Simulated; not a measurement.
# Charge state +1 of Cd_Zn in ZnO (P6_3mc), part 2 of 2

Aim: the structure, spin and electronic states of Cd_Zn in ZnO (P6_3mc) with charge +1. The model is a cell of 72 host atoms with 1 Zn taken out and 1 Cd put in.

Plane-wave PAW DFT, r2SCAN; relaxation and single points of a defect supercell at fixed charge in a uniform background.

So far: Set-up; Relaxing the atoms, r2SCAN.

### 3. Single point on the relaxed structure

Level of this step: plane-wave PAW DFT, r2SCAN; single point of a charged defect supercell on the structure relaxed with r2SCAN; PAW set soft_1.

Defect states can disperse in a cell of this size, so the energy is taken again at a 2×2×2 shifted mesh, on the relaxed structure. This run also reports how far each state near the gap is spread, and the spin density at the nuclei.

The sampling is now a 2×2×2 shifted mesh.

qp1_M1.point/input.yaml

```yaml
crystal:
  checkpoint: "../qp1_M1.relax.run"
  host: checkpoint
total_charge: 1
basis:
  ecutwfc: 500
  xc_grid: 2
hamiltonian:
  xc: r2scan
  pseudopotentials: { kind: paw, paw: { folder: soft_1 } }
kpoints:
  mp_grid: { grid: [2, 2, 2], shift: [0.5, 0.5, 0.5] }
magnetization:
  spin_polarized: true
  initial_magnetization: 1
  spin_locking: { lock_magnetization: hard }
scf:
  occupations: { method: fermi_dirac, width: 0.01 }
  max_iter: 100
output:
  forces: true
  eigenvalues: true
  charged_corrections:
    epsilon: [5.3, 5.3, 5.34]
    static_epsilon: [10.07, 10.07, 10.93]
    defect_position: [0.444444, 0.555556, 0.500209]
  eigenstates: { localisation: true }
  populations: true
  efg: {}
checkpoint:
  read: "../qp1_M1.relax.run"
  write: "../qp1_M1.point.run"
  compress: false
  write_wavefunctions: false
  write_every: 100000
```

Launch:

```sh
dft run input.yaml --threads 4 --pin off --max-ram 15073MiB --backend cpu --events-out ev --progress --plain --runs-dir out
```

Numbers of over 12 decimals in the logs are rounded to 6 here.

Output:

```text
[...]
crystal.checkpoint: the structure is that of <dir>, a `relax` run, at its step 5: its result, under r2scan at a charge of 1 e; 72 atoms read, 0 with a starting moment; crystal.structure_sha256 for this input is
Cd: output.efg is read without spin–orbit coupling, which moves field gradients at and beside such atoms by some per cent and up to a factor of two; PAW files take it under magnetization.noncollinear and magnetization.spin_orbit
[...]
Crystal: 72 atoms, lattice volume = 850.248 Å³
Basis set: ecut = 500 eV, 21561 PW (Γ), exchange–correlation on 144×144×160 points (8 copies of the dense FFT grid, shifted against one another)
Bands: 400, of which v1, the nominal top of the filled ones, is band 328 counted from 1 (327 counted from 0)
Symmetry: 1 space group operations
[...]
k-points: 4 of 8 (time reversal used)
[...]
Stability of the state it starts from, as read at its close in the collinear treatment: not read, because the mixer in use, unlike msr1, does not test its closes by its own steps (another_mixer); its run was given moments
Starting moments: Σ|m| = 1 μB on 72 of 72 sites; this step starts from the density that it was given
[...]
SCF iter  11: F=-145165.977604 eV  HF=-145165.977604 eV  |F-HF|=1.22e-9  |Δ(HF+E_count)|=   6.82e-8  Δρ=8.23e-7 (↑6.99e-7 ↓8.23e-7)  dr2=1.23e-8  dr2_τ=1.13e-10  dr2_m=1.80e-10  M=1.000 μB ∫|m|=1.225 μB  ethr=8.31e-12  ⟨swp⟩=3.0  Hψ=8154  notcnv=0
SCF 1 converged in 11 iterations: F = -145165.977604 eV  dr2 = 1.23e-8
[...]
this state was not tested for a lower state beside it, because the mixer in use, unlike msr1, does not test its closes by its own steps (another_mixer; see scf.mixing.algorithm and scf.lower_state_search)
SCF converged after 11 iterations
Magnetization: 1.0000 μB (328.0000 up, 327.0000 down)
Absolute magnetization: 1.2313 μB (∫|ρ↑−ρ↓|, with the PAW one-centre terms)
[...]
Per-site moments (μB) at R_I (Å): [(0.00807307, 0.810109), (0.00754076, 0.811016), (0.021525, 0.811588), [... 69 left out ...]
Free energy (F): -145165.977604 eV
[...]
Internal energy: -145165.973254 eV  (E = F + TS)
E sigma→0 (E₀):  -145165.975429 eV
Entropy (-TS):   -0.004350 eV (-0.060 meV/atom)
Fermi energy:    6.966118 (↑ 8.043341, ↓ 6.940179) eV
[...]
--- Forces (eV/Å), atoms counted from 1 ---
  atom   1  Zn     0.01572711     0.00301761     0.01298476
  atom   2  Zn    -0.00113002     0.00697276     0.00483557
  [... 8 atoms left out ...]
  atom  11  O     -0.00216777    -0.00365767    -0.01376655
  [... 18 atoms left out ...]
  atom  30  Zn     0.00548132     0.00824992     0.00422481
  [... 4 atoms left out ...]
  atom  35  O      0.00653008    -0.00458666    -0.01360993
  atom  36  O     -0.01281736     0.00096307    -0.01219921
  atom  37  Zn     0.00504089    -0.00145753     0.00447942
  atom  38  Cd     0.00083189     0.00187785     0.01644492
  [... 1 atom left out ...]
  atom  40  O     -0.00584719    -0.00355449     0.00210475
  [... 2 atoms left out ...]
  atom  43  O      0.00551436     0.00553712    -0.01437818
  [... 18 atoms left out ...]
  atom  62  Zn    -0.00377962    -0.00089402    -0.00119825
  [... 7 atoms left out ...]
  atom  70  Zn    -0.01139601    -0.00123817     0.00041200
  [... 2 atoms left out ...]
  max |Σ_I F_I| component: 3.16e-2 eV/Å
--- PAW observables at the nuclei: V_zz in 10²¹ V/m², potentials from the cell's mean, atoms counted from 1 ---
  [... 20 lines on atoms farther from the defect left out ...]
  atom  11  O  V_zz =    -0.840681   η = 0.4000   by run symmetry: allowed
            electrostatic potential = -624.158316 V   contact ρ = 2155.625400 e/Å³   contact ρ_s (e/Å³): all electrons +0.027231, valence +0.078039
  [... 36 lines on atoms farther from the defect left out ...]
  atom  30  Zn V_zz =    -1.087504   η = 0.5366   by run symmetry: allowed
[...]
atom  35  O  V_zz =    -1.056059   η = 0.4889   by run symmetry: allowed
[...]
atom  36  O  V_zz =    -0.727394   η = 0.4379   by run symmetry: allowed
[...]
atom  37  Zn V_zz =    -0.985924   η = 0.5874   by run symmetry: allowed
[...]
atom  38  Cd V_zz =    +1.053266   η = 0.0947   by run symmetry: allowed
[...]
atom  40  O  V_zz =    -1.172571   η = 0.1665   by run symmetry: allowed
[...]
atom  43  O  V_zz =    -0.848390   η = 0.3930   by run symmetry: allowed
[...]
atom  62  Zn V_zz =    -1.078831   η = 0.5689   by run symmetry: allowed
[...]
atom  70  Zn V_zz =    -1.070322   η = 0.3282   by run symmetry: allowed
[...]
F Makov-Payne    = n/a  (the rows are of the electrons' constant alone; dft place-levels tells what screens the charge)
[...]
--- Band table (eV; the first three rows and the last of 8) ---
[...]
[... further k-points left out ...]
--- Löwdin populations: 72 sites ---
  site symbol       q [e]    m [muB]
     0     Zn     10.5078     0.0040
     1     Zn     10.5083     0.0038
  [... 8 atoms left out ...]
    10      O      7.2880     0.0305
  [... 18 atoms left out ...]
    29     Zn     10.5060     0.0048
  [... 4 atoms left out ...]
    34      O      7.2884     0.0293
    35      O      7.2931     0.0279
    36     Zn     10.5103     0.0036
    37     Cd     18.5549     0.0013
  [... 1 atom left out ...]
    39      O      7.2884     0.0232
  [... 2 atoms left out ...]
    42      O      7.2881     0.0305
  [... 18 atoms left out ...]
    61     Zn     10.5060     0.0048
  [... 7 atoms left out ...]
    69     Zn     10.5062     0.0049
  [... 2 atoms left out ...]
  spilling = 0.008998 (of n_electrons = 655.000000)
```

Elapsed: 9.7 min, on 4 threads of Arm Neoverse V1, shared host; peak memory 8.4 GiB.

Under r2SCAN at a 2×2×2 shifted mesh the largest force component on this structure is 0.02 eV/Å.

States next to the filling edge at the first k-point, on the run's own zero (eigenstates.tsv). The participation number counts the atoms that a state is spread over, of 72; bands count from 0.

```csv
spin,band,energy (eV),occupation,participation,largest share on,share
down,322,6.665,1.00,59.2,O60,0.03
down,323,6.676,1.00,53.6,O44,0.04
down,324,6.699,1.00,56.3,O35,0.04
down,325,6.728,1.00,56.4,O51,0.04
down,326,6.842,1.00,63.0,O12,0.02
down,327,6.923,0.84,61.6,O35,0.03
down,328,9.703,0.00,69.3,Cd38,0.03
down,329,10.526,0.00,52.1,Cd38,0.06
down,330,10.632,0.00,59.5,Zn29,0.03
down,331,10.878,0.00,68.3,O36,0.02
down,332,11.464,0.00,54.6,Cd38,0.04
up,322,6.628,1.00,54.7,O39,0.03
up,323,6.639,1.00,52.9,O44,0.04
up,324,6.657,1.00,55.9,O35,0.04
up,325,6.682,1.00,57.3,O51,0.03
up,326,6.804,1.00,63.1,O12,0.02
up,327,6.883,1.00,62.5,O27,0.03
up,328,9.681,0.00,69.3,Cd38,0.03
up,329,10.505,0.00,52.0,Cd38,0.06
up,330,10.612,0.00,59.4,Zn29,0.03
up,331,10.858,0.00,68.4,O36,0.02
up,332,11.445,0.00,54.6,Cd38,0.04
```

Valence electrons by atom (Löwdin), nearest atoms first, with the excess over far atoms of the same element, which can also hold differences between inequivalent host sites (the log counts sites from 0):

```csv
atom,distance from the centre (Å),electrons,excess
Cd38,0.01,18.555,-
O35,2.15,7.288,-0.013
O43,2.16,7.288,-0.013
O11,2.16,7.288,-0.013
O40,2.18,7.288,-0.013
O36,3.21,7.293,-0.008
Zn62,3.26,10.506,-0.003
Zn30,3.26,10.506,-0.003
```

The atoms' spheres hold 1.05 of the 1 μB, none over 0.03 μB.

Contact couplings A = (2/3) μ0 ge μB gN μN ρs / (2S h), for each element's most abundant magnetic isotope:

```csv
atom,isotope,distance from the centre (Å),contact spin density (e/Å³),A (MHz)
Cd38,111Cd,0.01,-0.351,49.6
Zn6,67Zn,3.27,-0.162,-6.7
Zn70,67Zn,3.26,-0.162,-6.7
Zn46,67Zn,3.27,-0.161,-6.7
Zn14,67Zn,3.27,-0.161,-6.7
Zn54,67Zn,5.60,-0.160,-6.6
Zn41,67Zn,3.27,-0.159,-6.6
Zn9,67Zn,3.27,-0.159,-6.6
Zn30,67Zn,3.26,-0.157,-6.5
Zn62,67Zn,3.26,-0.157,-6.5
```

From the caveats of place-levels on the r2SCAN run of this state at a 2×2×2 shifted mesh, each cut to its opening words:

- charge +1 (1 μB): it parts from the run at its places by a charge that spreads by about 4 Å along one vector (1.5 Å or more is wide), by its potential at epsilon [5.3, 5.3, [...]
- charge +1 (1 μB): a band-filling correction moves a carrier to the host's band edge, which changes its energy by -0.187 eV
- charge +1 (1 μB): its displacements don't fall off away from the defect: farther atoms stand 0.014 Å off the host's places
- charge +1 (1 μB): its moments are held at its close (magnetization.spin_locking), by a field of 0.026 eV a Bohr magneton, and its energy and levels are of the state that this [...]
- charge +1 (1 μB): flagged: stability check not made

### 4. What came out

| Quantity | Value |
| --- | --- |
| charge | +1 |
| total moment | 1.00 μB, locked in the input |
| energy gained in the first finished relaxation of this state as set up | 2.10 eV, from the randomly displaced start |
| largest displacement from the ideal sites | 0.20 Å |
| neighbours of Cd38 | O 2.15, O 2.15, O 2.15, O 2.18, O 3.21, Zn 3.26, Zn 3.26, Zn 3.26, Zn 3.26, Zn 3.26, Zn 3.26, Zn 3.27, Zn 3.27, Zn 3.27 Å |
| move of Cd38 off its site | 0.00 Å |
| states at the filling edge | filled in part |

**Reading.** At charge +1 the cell relaxes by 2.10 eV from its start (a figure that depends in part on that start) in its first finished relaxation; after the last one (r2SCAN) atoms stand up to 0.20 Å from the ideal sites. place-levels (r2SCAN) holds charge +1 at 1 μB, and puts (+1/0) at 0.00 eV (with band filling) above the valence top, with a gap of 1.23 eV. The energy fell by 2.096 eV from the randomly displaced start; against the sites as typed, O40 ends farthest off, by 0.20 Å, once the mean shift is taken out. Against a neutral run at the same places, place-levels reads the difference in charge as wide (3.99 Å where it is widest against the cell, wide from 1.46 Å); the carrier so read can be that of either run. Under r2SCAN at a 2×2×2 shifted mesh, some levels at the filling edge are filled in part, under a smearing of 0.01 eV. Under r2SCAN at a 2×2×2 shifted mesh, the place-levels run that reads this state adds a band-filling term of -0.19 eV, which it does where it finds carriers beyond a band edge of the host. Under r2SCAN the spin or a carrier reads as spread out; as far as it is, those hyperfine couplings shrink as the cell grows and aren't those of a centre alone. Keep in mind: r2SCAN makes the gap too small and tends to spread out bound carriers; spin–orbit coupling, which can matter with heavy atoms, is left out.

[Logs are printed without paths, hosts, clocks, repeated set-up lines and the standing remarks that a program may print on its own settings, such as how far it seeks lower states.]

[Hosts, paths, dates, database ids (printed as entryN), source tags and the programs' standing remarks are cut or masked in the printed files.]

[A defect's name tells the site on which it was built; relaxed atoms can leave that site.]

[For some hosts the program warned that the k-mesh of the response run may be too coarse for force constants and the static dielectric constant; such warnings are not shown here.]
